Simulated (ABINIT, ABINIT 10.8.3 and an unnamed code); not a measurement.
**WS2 (Tungstenite): one GW calculation in two programs**

At matched settings, how closely do two programs agree for WS2 (Tungstenite)?

Program: ABINIT 10.8.3 and the unnamed code. Level of theory: PBE and many-body steps on it, plane waves. Results are calculated unless marked as measured.

## 1. The structure

The structure is hexagonal, space group P6_3/mmc (No. 194). The conventional cell has a = 3.153 Å, b = 3.153 Å, c = 12.323 Å, α = 90.00°, β = 90.00°, γ = 120.00°. Nearest to W lie 6 S at 2.40 Å. Nearest to S lie 3 W at 2.40 Å. Farther neighbours and most contacts between anions are not listed.

Coordinates:

```cif
data_structure
_symmetry_space_group_name_H-M 'P 1'
_symmetry_Int_Tables_number 1
_cell_length_a 3.1532
_cell_length_b 3.1532
_cell_length_c 12.3230
_cell_angle_alpha 90.000
_cell_angle_beta 90.000
_cell_angle_gamma 120.000
_cell_volume 106.11
loop_
_atom_site_label
_atom_site_type_symbol
_atom_site_fract_x
_atom_site_fract_y
_atom_site_fract_z
_atom_site_occupancy
W1 W 0.33333 0.66667 0.25000 1
W2 W 0.66667 0.33333 0.75000 1
S3 S 0.33333 0.66667 0.62250 1
S4 S 0.66667 0.33333 0.12250 1
S5 S 0.33333 0.66667 0.87750 1
S6 S 0.66667 0.33333 0.37750 1
```

The cell and positions come from the Crystallography Open Database and are kept as given unless a step says otherwise. Spin-orbit coupling is left out unless a step names it.

## 2. Empty states on the mesh, 6×6×1 mesh, 777 bands

This step: ABINIT 10.8.3; DFT, PBE, plane waves, norm-conserving pseudopotentials.

The sums over transitions need many empty states on a uniform mesh; this step solves for them.

Input file run.abi:

```
acell 3*1.0 Angstrom
rprim 
  3.153199999992 0.000000000002 0.000000000000
  -1.576599999998 2.730751303206 0.000000000000
  0.000000000000 0.000000000000 12.323000000000
ntypat 2
znucl 74 16
natom 6
typat 1 1 2 2 2 2
xred 
  0.333333333333 0.666666666667 0.250000000000
  0.666666666667 0.333333333333 0.750000000000
  0.333333333333 0.666666666667 0.622500000000
  0.666666666667 0.333333333333 0.122500000000
  0.333333333333 0.666666666667 0.877500000000
  0.666666666667 0.333333333333 0.377500000000
pp_dirpath "pseudos"
pseudos "W.upf, S.upf"
ecut 31
ngkpt 6 6 1
nshiftk 1
shiftk 0 0 0
kptopt 1
chksymbreak 0
iscf -2
irdden 1
istwfk *1
nband 777
nbdbuf 70
tolwfr 1e-09
nstep 60
prtvol 0
indata_prefix "in"
outdata_prefix "out"
tmpdata_prefix "tmp"
```

On the command line:

```
OMP_NUM_THREADS=1 mpirun -n 4 abinit run.abi > log
```

Numbers of over 12 decimals in the logs are rounded to 6 here.

Log:

```text
.Version 10.8.3 of ABINIT. v10.8.2 released Aug 2026.

 Symmetries : space group P6_3/m m c (#194); Bravais hP (primitive hexag.)
[... echo of the input left out ...]
== DATASET  1 ==================================================================
-   mpi_nproc: 4, omp_nthreads: 1 (-1 if OMP is not activated)

--- !DatasetInfo
iteration_state: {dtset: 1, }
dimensions: {natom: 6, nkpt: 7, mband: 777, nsppol: 1, nspinor: 1, nspden: 1, mpw: 5929, }
cutoff_energies: {ecut:  31.0, pawecutdg:  -1.0, }
[...]
7.46503    7.46507    7.46508    7.46552    7.46555    7.47830    7.48895    7.52082
   7.52231    7.52256    7.54818    7.54831    7.54867    7.57528    7.61293    7.62366
   7.64217
 prteigrs : prtvol=0 or 1, do not print more k-points.

== END DATASET(S) ==============================================================
================================================================================

 -outvars: echo values of variables after computation  --------
            nband         777
             nkpt           7
          spgroup         194
 [... the other variables as echoed above ...]

 Calculation completed.
```

Wall time 22 min (4 MPI ranks of Arm Neoverse V1, shared host); peak memory 0.96 GiB.

This step gave:

- gap: 0.9807 eV
- k of the valence top: 0, 0, 0
- k of the conduction bottom: 0.1667, 0.1667, 0
- least direct gap: 1.837 eV
- k points computed: 7
- lowest point of the top converged band, above the valence top: 182.8241 eV

On this mesh the gap is 0.981 eV.

The density comes from a self-consistent run that is not shown.

## 3. Screening, 6×6×1 mesh, 303 bands, screening to 176.9 eV

The RPA dielectric matrix is built and inverted for each q.

This step: RPA screening on PBE, plane waves, norm-conserving pseudopotentials.

run.abi: that of step 2 with these lines changed.

```diff
@@ -24,10 +24,11 @@
 chksymbreak 0
-iscf -2
-irdden 1
 istwfk *1
-nband 777
-nbdbuf 70
-tolwfr 1e-09
-nstep 60
-prtvol 0
+occopt 1
+irdwfk 1
+optdriver 3
+nband 303
+ecuteps 6.5
+inclvkb 2
+awtr 1
+symchi 1
 indata_prefix "in"
```

Log:

```text
.Version 10.8.3 of ABINIT. v10.8.2 released Aug 2026.

 Symmetries : space group P6_3/m m c (#194); Bravais hP (primitive hexag.)
[... echo of the input left out ...]
== DATASET  1 ==================================================================
-   mpi_nproc: 4, omp_nthreads: 1 (-1 if OMP is not activated)

--- !DatasetInfo
iteration_state: {dtset: 1, }
dimensions: {natom: 6, nkpt: 7, mband: 303, nsppol: 1, nspinor: 1, nspden: 1, mpw: 5929, }
cutoff_energies: {ecut:  31.0, pawecutdg:  -1.0, }
electrons: {nelect:   5.20000000E+01, charge:   0.00000000E+00, occopt:   1.00000000E+00, tsmear:   1.00000000E-02, }

 SCREENING: Calculation of the susceptibility and dielectric matrices

 Based on a program developped by R.W. Godby, V. Olevano, G. Onida, and L. Reining.
 Incorporated in ABINIT by V. Olevano, G.-M. Rignanese, and M. Torrent.
.Using double precision arithmetic ; gwpc =  8

[... cell and pseudopotentials left out ...]
--------------------------------------------------------------------------------

 ==== K-mesh for the wavefunctions ====
 Number of points in the irreducible wedge :     7
[... list of points left out ...]
 Together with 24 symmetry operations and time-reversal symmetry
 yields    36 points in the full Brillouin Zone.

 ==== Q-mesh for the screening function ====
 Number of points in the irreducible wedge :     7
[... list of points left out ...]
 Together with 24 symmetry operations and time-reversal symmetry
 yields    36 points in the full Brillouin Zone.

 setmesh: FFT mesh size selected  =    20x   20x   90
          total number of points  =        36000

 vcoul_init : cutoff-mode = AUXILIARY_FUNCTION
 q-points for optical limit:   1
     1)      0.000010    0.000020    0.000030

- screening: taking advantage of time-reversal symmetry
- Maximum band index for partially occupied states nbvw = 26
- Remaining bands to be divided among processors   nbcw = 277
- Number of bands treated by each node ~69

 Number of electrons calculated from density =   52.0000; Expected =   52.0000
 average of density, n =  0.072620
 r_s =    1.4869
 omega_plasma =   25.9946 [eV]

 calculating chi0 at frequencies [eV] :
  1    0.000000E+00    0.000000E+00
  2    0.000000E+00    2.599465E+01

--------------------------------------------------------------------------------
  q-point number  1        q = ( 0.000000, 0.000000, 0.000000) [r.l.u.]
--------------------------------------------------------------------------------
[... chi0 elements left out ...]
 For q-point:  0.000010 0.000020 0.000030
  dielectric constant =  13.5116
  dielectric constant without local fields =  15.0823

  Average fulfillment of the sum rule on Im[epsilon] for q-point    1 :     91.01  [%]
[... wings left out ...]
  q-point number  2        q = ( 0.166667, 0.000000, 0.000000) [r.l.u.]
--------------------------------------------------------------------------------
[... chi0 elements left out ...]
  Average fulfillment of the sum rule on Im[epsilon] for q-point    2 :     92.49  [%]

 [... 5 further q-points ...]
```

The job ended after 7.1 min (4 MPI ranks; peak memory 2.3 GiB).

This step gave:

```yaml
eps_infinity_with_local_fields_on_this_mesh_along_the_program_s_q_direction: 13.51
the_same_without_local_fields: 15.08
plasma_frequency: 25.99 eV
plane_waves_in_the_screening_matrix: 573
```

Local fields lower ε∞ by 10 %. On a Γ-centred mesh this coarse the value itself is usually too large, while a short band sum pulls it down.

## 4. ABINIT, norm-conserving, Godby-Needs plasmon pole

The self-energy is evaluated for the states that the input lists, and the levels follow from it, in one-shot runs by the linearised quasiparticle equation.

This step: G0W0 on PBE, plane waves, norm-conserving pseudopotentials.

run.abi: that of step 3 with these lines changed.

```diff
@@ -27,8 +27,19 @@
 irdwfk 1
-optdriver 3
+optdriver 4
 nband 303
+gwcalctyp 0
+ecutsigx 31
+symsigma 1
+nkptgw 3
+kptgw 
+  0.0000000000 0.0000000000 0.0000000000
+  0.1666666667 0.1666666667 0.0000000000
+  0.3333333333 0.3333333333 0.0000000000
+bdgw 
+  25 28
+  25 28
+  25 28
 ecuteps 6.5
-inclvkb 2
-awtr 1
-symchi 1
+irdscr 1
+ppmodel 1
 indata_prefix "in"
```

Log:

```text
.Version 10.8.3 of ABINIT. v10.8.2 released Aug 2026.

 Symmetries : space group P6_3/m m c (#194); Bravais hP (primitive hexag.)
[... echo of the input left out ...]
== DATASET  1 ==================================================================
-   mpi_nproc: 4, omp_nthreads: 1 (-1 if OMP is not activated)

--- !DatasetInfo
iteration_state: {dtset: 1, }
dimensions: {natom: 6, nkpt: 7, mband: 303, nsppol: 1, nspinor: 1, nspden: 1, mpw: 5929, }
cutoff_energies: {ecut:  31.0, pawecutdg:  -1.0, }
electrons: {nelect:   5.20000000E+01, charge:   0.00000000E+00, occopt:   1.00000000E+00, tsmear:   1.00000000E-02, }

 SIGMA: Calculation of the GW corrections

 Based on a program developped by R.W. Godby, V. Olevano, G. Onida, and L. Reining.
 Incorporated in ABINIT by V. Olevano, G.-M. Rignanese, and M. Torrent.
.Using double precision arithmetic ; gwpc =  8

[... cell and pseudopotentials left out ...]
--------------------------------------------------------------------------------

 ==== K-mesh for the wavefunctions ====
 Number of points in the irreducible wedge :     7
[... list of points left out ...]
 Together with 24 symmetry operations and time-reversal symmetry
 yields    36 points in the full Brillouin Zone.

 ==== Q-mesh for screening function ====
 Number of points in the irreducible wedge :     7
[... list of points left out ...]
 Together with 24 symmetry operations and time-reversal symmetry
 yields    36 points in the full Brillouin Zone.

 vcoul_init : cutoff-mode = AUXILIARY_FUNCTION
 q-points for optical limit:   1
     1)      0.000010    0.000020    0.000030
 setmesh: FFT mesh size selected  =    25x   25x  120
          total number of points  =        75000

 Number of electrons calculated from density =   52.0000; Expected =   52.0000
 average of density, n =  0.072620
 r_s =    1.4869
 omega_plasma =   25.9946 [eV]

 === KS Band Gaps ===
  >>>> For spin  1
   Minimum direct gap =   1.8369 [eV], located at k-point      :   0.3333  0.3333  0.0000
   Fundamental gap    =   0.9806 [eV], Top of valence bands at :   0.0000  0.0000  0.0000
                                       Bottom of conduction at :   0.1667  0.1667  0.0000
 SIGMA fundamental parameters:
 PLASMON POLE MODEL  1
 number of plane-waves for SigmaX                 5885
 number of plane-waves for SigmaC and W            573
 number of plane-waves for wavefunctions          5885
 number of bands                                   303
 number of independent spin polarizations            1
 number of spinorial components                      1
 number of k-points in IBZ                           7
 number of q-points in IBZ                           7
 number of symmetry operations                      24
 number of k-points in BZ                           36
 number of q-points in BZ                           36
 number of frequencies for dSigma/dE                 9
 frequency step for dSigma/dE [eV]                0.25
 number of omega for Sigma on real axis              0
 max omega for Sigma on real axis  [eV]           0.00
 zcut for avoiding poles [eV]                     0.10

 EPSILON^-1 parameters (SCR file):
 dimension of the eps^-1 matrix on file            573
 dimension of the eps^-1 matrix used               573
 number of plane-waves for wavefunctions          5885
 number of bands                                   303
 number of q-points in IBZ                           7
 number of frequencies                               2
 number of real frequencies                          1
 number of imag frequencies                          1

 matrix elements of self-energy operator (all in [eV])

 Perturbative Calculation

--- !SelfEnergy_ee
iteration_state: {dtset: 1, }
kpoint     : [   0.000,    0.000,    0.000, ]
spin       : 1
KS_gap     :    2.311
QP_gap     :    2.761
Delta_QP_KS:    0.450
data: !SigmaeeData |
     Band     E0 <VxcDFT>   SigX SigC(E0)      Z dSigC/dE  Sig(E)    E-E0       E
       25   8.288 -14.458 -15.573   0.949   0.787  -0.271 -14.589  -0.131   8.157
       26   9.509 -15.590 -16.105   0.435   0.784  -0.276 -15.652  -0.063   9.446
       27  11.820 -15.225 -10.553  -4.180   0.787  -0.271 -14.838   0.387  12.207
       28  11.820 -15.225 -10.553  -4.180   0.787  -0.271 -14.838   0.387  12.207

--- !SelfEnergy_ee
iteration_state: {dtset: 1, }
kpoint     : [   0.167,    0.167,    0.000, ]
spin       : 1
KS_gap     :    2.486
QP_gap     :    2.854
Delta_QP_KS:    0.368
data: !SigmaeeData |
     Band     E0 <VxcDFT>   SigX SigC(E0)      Z dSigC/dE  Sig(E)    E-E0       E
       25   7.976 -15.191 -16.569   1.225   0.783  -0.278 -15.311  -0.120   7.856
       26   8.004 -15.258 -16.559   1.189   0.783  -0.278 -15.346  -0.088   7.916
[...]
--- !SelfEnergy_ee
iteration_state: {dtset: 1, }
kpoint     : [   0.333,    0.333,    0.000, ]
spin       : 1
KS_gap     :    1.837
QP_gap     :    2.395
Delta_QP_KS:    0.558
data: !SigmaeeData |
     Band     E0 <VxcDFT>   SigX SigC(E0)      Z dSigC/dE  Sig(E)    E-E0       E
[...]
26   8.977 -15.421 -15.957   0.483   0.787  -0.271 -15.463  -0.042   8.935
       27  10.814 -16.363 -11.961  -3.747   0.787  -0.271 -15.847   0.516  11.330
       28  10.814 -16.363 -11.961  -3.747   0.787  -0.271 -15.847   0.516  11.330

== END DATASET(S) ==============================================================
================================================================================

 -outvars: echo values of variables after computation  --------
           etotal      0.0000000000E+00
            nband         303
             nkpt           7
          spgroup         194
 [... the other variables as echoed above ...]

 Calculation completed.
```

The job ended after 3 min (4 MPI ranks; peak memory 2.3 GiB).

Numbers from this step:

```yaml
g0w0_gap_on_the_points_computed: 1.324 eV
starting_gap_on_the_mesh: 0.9807 eV
k_of_the_valence_top: 0, 0, 0
k_of_the_conduction_bottom: 0.1667, 0.1667, 0
z_at_the_valence_top: 0.784
z_at_the_conduction_bottom: 0.793
least_direct_g0w0_gap_on_the_computed_points: 2.395 eV
```

The gap on the mesh goes from 0.98 eV to 1.32 eV, a correction of +0.34 eV.

[end of part 1 of 2]

[Paths, hosts, dates, memory and timing lines, banners, echoed tables and standing remarks are left out of the program output.]

[Logs are printed without paths, hosts, clocks, repeated set-up lines and the standing remarks that a program may print on its own settings, such as how far it seeks lower states.]

[Runs of the session that timed out or met a known fault of the program may be left out.]

[Hosts, paths, dates, database ids (printed as entryN), source tags and the programs' standing remarks are cut or masked in the printed files.]

[G0W0 gaps are taken among the corrected bands and points alone; a level outside them can change the order at an edge.]

[Where the unnamed code stands beside ABINIT at settings called matched, ABINIT's density can come from a denser mesh and the files from another edition; pairs whose starting gaps differed by over 0.03 eV were left out, so agreement reads better than it is.]
